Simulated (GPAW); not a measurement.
# Dielectric function and optical constants of MnAs, part 2 of 2

Aim: the dielectric function of MnAs, and the optical constants that follow from it. The cell comes from an older database entry, whose edges can differ from later determinations, mostly by under a per cent.

GPAW 26.7.0; DFT, LDA, plane-wave PAW (GPAW data sets), scalar-relativistic, RPA, optical limit.

So far. Step 2 (Ground state): There are states at the Fermi level within the smearing, so the occupations stay smeared and the carriers get a Drude term.

The database entry behind the starting cell differs from later determinations by our own check (0.1 to 0.3 % short, probably kX units), so it need not match the best structure at ambient conditions.

**4. Dielectric function, RPA**

Local fields let the induced charge screen the field inside the cell, which as a rule lowers ε, most along directions where the density is uneven.

This step: DFT, LDA, plane-wave PAW (GPAW data sets), scalar-relativistic, RPA, optical limit (GPAW 26.7.0).

Input file df.py:

```python
from gpaw.response.df import DielectricFunction

df = DielectricFunction('full.gpw', frequencies={'type': 'nonlinear', 'domega0': 0.03, 'omega2': 8},
                        ecut=30,
                        eta=0.1,
                        nbands=54,
                        rate=0.05,
                        txt='df.txt')
for direction in ['x', 'z']:
    df.get_dielectric_function(xc='RPA', direction=direction, filename=f'df_{direction}.csv')
```

The run is started by

```console
OMP_NUM_THREADS=1 python df.py
```

Numbers of over 12 decimals in the logs are rounded to 6 here.

Log:

```text
Using integrator: PointIntegrator
NonLinearFrequencyDescriptor(from 0.000 to 111.860 eV, 550 points)
Nonperiodic BCs:  [False False False]
Using integrator: PointIntegrator
NonLinearFrequencyDescriptor(from 0.000 to 111.860 eV, 550 points)
Nonperiodic BCs:  [False False False]
Using integrator: PointIntegrator

Calculating chi0 body with:
    Ground state adapter containing:
    Number of spins: 2
    Number of kpoints: 1728
    Number of irreducible kpoints: 193
    Number of completely occupied states: 14
    Number of partially occupied states: 26

    Linear response parametrization:
    q_c: [0.0, 0.0, 0.0]
    Number of frequency points: 550
    Planewave cutoff: 30.0
    Number of bands: 54
    Number of planewaves: 23
    Broadening (eta): 0.1

Integrating chi0 body.

Symmetries of q_c:
    Direct symmetries (Uq -> q): 12
    Indirect symmetries (TUq -> q): 0
In total 12 allowed symmetries.

193 groups of equivalent kpoints. 88.831019% reduction.

Integral kind: spectral function

Calculating chi0 optical extensions with:
    Ground state adapter containing:
    Number of spins: 2
    Number of kpoints: 1728
    Number of irreducible kpoints: 193
    Number of completely occupied states: 14
    Number of partially occupied states: 26

    Linear response parametrization:
    Number of frequency points: 550
    Planewave cutoff: 30.0
    Number of bands: 54
    Number of planewaves: 23
    Broadening (eta): 0.1
Integrating chi0 head and wings.

Symmetries of q_c:
    Direct symmetries (Uq -> q): 12
    Indirect symmetries (TUq -> q): 0
In total 12 allowed symmetries.

193 groups of equivalent kpoints. 88.831019% reduction.

Integral kind: spectral function wings

Calculating drude chi0 with:
    Number of frequency points:550
    Plasma frequency decay rate: 0.05 eV

    Ground state adapter containing:
    Number of spins: 2
    Number of kpoints: 1728
    Number of irreducible kpoints: 193
    Number of completely occupied states: 14
    Number of partially occupied states: 26

Symmetries of q_c:
    Direct symmetries (Uq -> q): 12
    Indirect symmetries (TUq -> q): 0
In total 12 allowed symmetries.

193 groups of equivalent kpoints. 88.831019% reduction.

Integral kind: intraband
Plasma frequency:
[[3.71-0.j 0.  +0.j 0.  +0.j]
 [0.  +0.j 3.71-0.j 0.  -0.j]
 [0.  +0.j 0.  +0.j 4.6 -0.j]]
```

Wall time 2.8 min (1 thread of Arm Neoverse V2, shared host); peak memory 0.32 GiB.

Sum at mesh points, not converged in k. The Im ε by photon energy; read off at these points:

```tsv
photon energy (eV)	E ∥ x	E ∥ z
0.5	50.3	46.2
1.0	32.1	26.1
1.5	17.6	17.8
2.0	14.7	14.0
2.5	12.9	11.7
3.0	13.3	11.3
3.5	14.1	13.4
4.0	12.5	12.3
4.5	10.0	10.2
5.0	8.47	10.3
5.5	6.49	8.35
6.0	5.05	3.97
6.5	3.77	3.47
7.0	3.16	4.00
7.5	3.78	4.02
8.0	4.69	3.99
8.5	3.91	3.22
9.0	3.77	2.63
9.5	2.51	2.51
10.0	2.26	2.31
10.5	2.58	2.21
11.0	1.99	1.89
11.5	1.69	1.60
12.0	1.42	1.41
12.5	1.34	1.37
13.0	1.09	1.24
13.5	0.998	1.07
14.0	0.920	1.04
14.5	0.930	0.922
```

Values under 1 per cm are given as 1; sum at mesh points, not converged in k. The absorption coefficient by photon energy:

```tsv
photon energy (eV)	E ∥ x (1/cm)	E ∥ z (1/cm)
0.492	3.1e5	4.2e5
1.010	4.8e5	4.4e5
1.486	4.7e5	4.7e5
1.985	5.0e5	5.2e5
2.508	5.9e5	6.0e5
3.018	7.2e5	6.3e5
3.510	9.0e5	8.6e5
3.980	1.1e6	1.0e6
4.516	1.1e6	1.2e6
4.981	1.2e6	1.2e6
5.515	1.3e6	1.5e6
6.021	1.2e6	1.3e6
6.494	1.3e6	1.2e6
6.985	1.0e6	1.1e6
7.496	1.0e6	1.2e6
8.026	1.4e6	1.3e6
8.516	1.4e6	1.5e6
9.023	1.6e6	1.4e6
9.483	1.5e6	1.4e6
10.026	1.4e6	1.4e6
10.519	1.5e6	1.4e6
11.029	1.6e6	1.5e6
11.479	1.5e6	1.4e6
12.023	1.4e6	1.4e6
12.504	1.5e6	1.4e6
13.000	1.4e6	1.4e6
13.512	1.3e6	1.3e6
14.040	1.3e6	1.3e6
14.493	1.3e6	1.3e6
```

Sum at mesh points, not converged in k. The loss function −Im 1/ε at q → 0 by energy loss; read off at these points:

```tsv
energy loss (eV)	E ∥ x	E ∥ z
0.50	0.0172	0.00791
1.00	0.0279	0.0338
1.50	0.0565	0.0558
2.00	0.0663	0.0710
2.50	0.0753	0.0854
3.00	0.0730	0.0817
3.50	0.0703	0.0730
4.00	0.0788	0.0814
4.50	0.0949	0.0912
5.00	0.105	0.0940
5.50	0.119	0.0889
6.00	0.156	0.124
6.50	0.173	0.211
7.00	0.290	0.232
7.27	0.295	0.239
7.50	0.264	0.233
8.00	0.207	0.229
8.50	0.230	0.225
9.00	0.207	0.273
9.50	0.254	0.304
10.00	0.355	0.344
10.50	0.316	0.362
11.00	0.315	0.374
11.50	0.368	0.440
12.00	0.449	0.510
12.50	0.488	0.523
13.00	0.550	0.610
13.50	0.663	0.707
14.00	0.778	0.729
14.50	0.821	0.872
```

Sum at mesh points, not converged in k. Table of Im ε, E ∥ x by photon energy; read off at these points:

```tsv
photon energy (eV)	without local fields	with local fields
0.5	50.4	50.3
1.0	32.1	32.1
1.5	17.5	17.6
2.0	14.6	14.7
2.5	12.9	12.9
3.0	13.2	13.3
3.5	14.0	14.1
4.0	12.3	12.5
4.5	9.91	10.0
5.0	8.49	8.47
5.5	6.67	6.49
6.0	5.32	5.05
6.5	4.01	3.77
7.0	3.41	3.16
7.5	4.20	3.78
8.0	5.23	4.69
8.5	4.34	3.91
9.0	4.21	3.77
9.5	2.83	2.51
10.0	2.82	2.26
10.5	3.11	2.58
11.0	2.19	1.99
11.5	1.82	1.69
12.0	1.53	1.42
12.5	1.47	1.34
13.0	1.18	1.09
13.5	1.04	0.998
14.0	0.846	0.920
14.5	0.768	0.930
```

Sum at mesh points, not converged in k. The reflectivity at normal incidence by photon energy; read off at these points:

```tsv
photon energy (eV)	E ∥ x (%)	E ∥ z (%)
0.50	73.8	86.6
1.00	67.5	65.3
1.50	53.0	53.5
2.00	45.9	46.9
2.50	43.5	44.1
3.00	43.9	40.0
3.50	46.0	44.8
4.00	48.5	45.9
4.50	47.5	49.0
5.00	48.6	47.0
5.27	50.6	51.5
5.50	50.4	55.2
5.87	47.2	61.3
6.00	46.0	57.4
6.50	48.8	43.7
7.00	33.0	35.2
7.50	26.9	34.7
8.00	34.3	36.2
8.33	37.7	43.9
8.50	36.7	43.2
9.00	42.4	41.3
9.22	45.0	39.2
9.50	44.8	38.5
10.00	35.6	36.1
10.50	36.2	35.5
11.00	43.0	38.8
11.50	42.0	37.6
12.00	40.0	36.2
12.50	39.0	36.1
13.00	40.5	33.7
13.50	37.4	33.4
14.00	34.9	33.0
14.50	32.8	30.9
```

From ε follow the optical constants at some laser and lamp lines:

```tsv
wavelength (nm)	n x	k x	R (%) x	1/α x	n z	k z	R (%) z	1/α z
1550	4.32	5.142	68.4	24 nm	3.18	5.223	71.6	24 nm
1064	2.93	4.055	63.2	21 nm	2.88	3.916	62.1	22 nm
800	2.86	2.997	52.1	21 nm	2.92	3.031	52.4	21 nm
633	2.93	2.487	45.8	20 nm	2.67	2.579	46.9	20 nm
405	2.78	2.349	43.9	14 nm	2.76	2.078	40.2	16 nm
365	2.84	2.355	44.0	12 nm	2.92	2.289	43.3	13 nm
193	1.05	1.989	48.5	7.7 nm	0.97	1.782	44.9	8.6 nm
```

A polished face would reflect 46 % of daylight and look light grey (CIE x = 0.322, y = 0.341 under D65).

**5. Summary of results**

**Reading.** At this level (LDA, RPA) MnAs is a metal. The mesh is too coarse to trust the carriers' weight, the reflectivity or the colour to better than tens of per cent. A polished face would reflect 46 % of daylight and look light grey (CIE x = 0.322, y = 0.341 under D65). The carriers' damping of 0.05 eV is typed, not computed; it shapes the response at the lowest energies. The magnetic state comes from one start and need not be the lowest. In this version of GPAW the matrix elements of the optical limit are incomplete, which can lower ε − 1 by up to a tenth where first-row anions or d states rule, and shift it by more in d metals. GPAW's carrier term has the form −ωp²/(ω + i·rate)², which damps like twice the rate and fails at low energy, so the curves leave the lowest energies out. The sum runs over mesh points 0.16 Å⁻¹ apart with no interpolation, so peaks are partly noise of the mesh, and the Drude plasma energy, a sum over the Fermi surface, isn't converged.

[Machine, clock and banner lines and Python warnings are left out of the logs.]

[Logs are printed without paths, hosts, clocks, repeated set-up lines and the standing remarks that a program may print on its own settings, such as how far it seeks lower states.]

[Hosts, paths, dates, database ids (printed as entryN), source tags and the programs' standing remarks are cut or masked in the printed files.]
